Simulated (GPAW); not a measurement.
A computed S K-edge spectrum of one site in a crystal of S and Ta, with its zero at a photon energy of about 2456.7 eV (raw 2473.5 eV, less 16.8 eV of added terms; LDA puts this hole about 9 eV below PBE, itself good to a few eV). Method: GPAW, LDA, excited-electron core hole (neutral cell) in a small cell, dipole transitions, broadening that rises with energy, without spin-orbit coupling.

Energy from the lowest empty level; intensity scaled to a mean of 1 over the first 20 eV:

```tsv
E (eV)	intensity
-2.0	0.00
-1.5	0.00
-1.0	0.00
-0.5	0.09
0.0	0.48
0.5	1.00
1.0	1.11
1.5	0.93
2.0	0.71
2.5	0.69
3.0	1.14
3.5	1.68
4.0	1.27
4.5	1.03
5.0	0.99
5.5	0.92
6.0	1.11
6.5	1.21
7.0	1.02
7.5	0.92
8.0	1.03
8.5	1.19
9.0	1.28
9.5	1.32
10.0	1.33
10.5	1.35
11.0	1.34
11.5	1.26
12.0	1.09
12.5	0.91
13.0	0.77
13.5	0.70
14.0	0.67
14.5	0.69
15.0	0.73
15.5	0.81
16.0	0.87
16.5	0.91
17.0	0.90
17.5	0.88
18.0	0.86
18.5	0.86
19.0	0.86
19.5	0.88
20.0	0.90
20.5	0.92
21.0	0.94
21.5	0.95
22.0	0.95
22.5	0.93
23.0	0.89
23.5	0.84
24.0	0.78
24.5	0.73
25.0	0.70
25.5	0.68
26.0	0.68
26.5	0.69
27.0	0.71
27.5	0.73
28.0	0.76
28.5	0.79
29.0	0.82
29.5	0.85
30.0	0.89
30.5	0.93
31.0	0.97
31.5	1.01
32.0	1.05
```

The database entry behind the starting cell has ideal inner coordinates that were not refined, so it need not match the best structure at ambient conditions.

Question: Which coordination does this site have?

A K edge sees empty p states; the first features are S p mixed into the empty d states of the Ta neighbours, and the broad ones above probably into the cations' higher empty bands. It is atom 2 of TaS2 (R-3m), with 3 Ta at 2.45 Å (pyramidal, site symmetry 3m). Its main maxima below 24 eV lie at 0.9 eV (1.13), 3.5 eV (1.68), 6.4 eV (1.22), 10.7 eV (1.35), 16.7 eV (0.91) and 21.7 eV (0.95). A near-edge spectrum doesn't fix the structure by itself; it is matched against candidates. The primitive cell holds an odd number of electrons, so a spin-paired run has to come out metallic; that is right for a metal, but some such compounds are magnetic or distorted insulators. The structure is a published determination, not relaxed.

Run times and hardware (GPAW, LDA, TaS2, cutoff 430 eV), all on 4 MPI ranks of Arm Neoverse V2, shared host:

| run | atoms | k-mesh | spectrum's k-mesh | empty bands | core hole | wall time |
| --- | --- | --- | --- | --- | --- | --- |
| SCF | 3 | 9×9×9 | – | – | – | 39 s |
| core-level spectrum | 12 | 5×5×5 | 6×6×6 | 161 | XCH | 11 min |

[Banner, clock and machine lines of the logs are left out without a mark of their own.]

[Logs are printed without paths, hosts, clocks, repeated set-up lines and the standing remarks that a program may print on its own settings, such as how far it seeks lower states.]

[Hosts, paths, dates, database ids (printed as entryN), source tags and the programs' standing remarks are cut or masked in the printed files.]

[Lists of maxima count a maximum above −3 eV only where it reaches 4 % of the highest in the window and stands out from its surroundings by 2 % of it (1.5 % where it reaches 55 %); shoulders and weaker maxima are passed over, and of the rest the first, up to two pre-edge ones and the few strongest are named.]
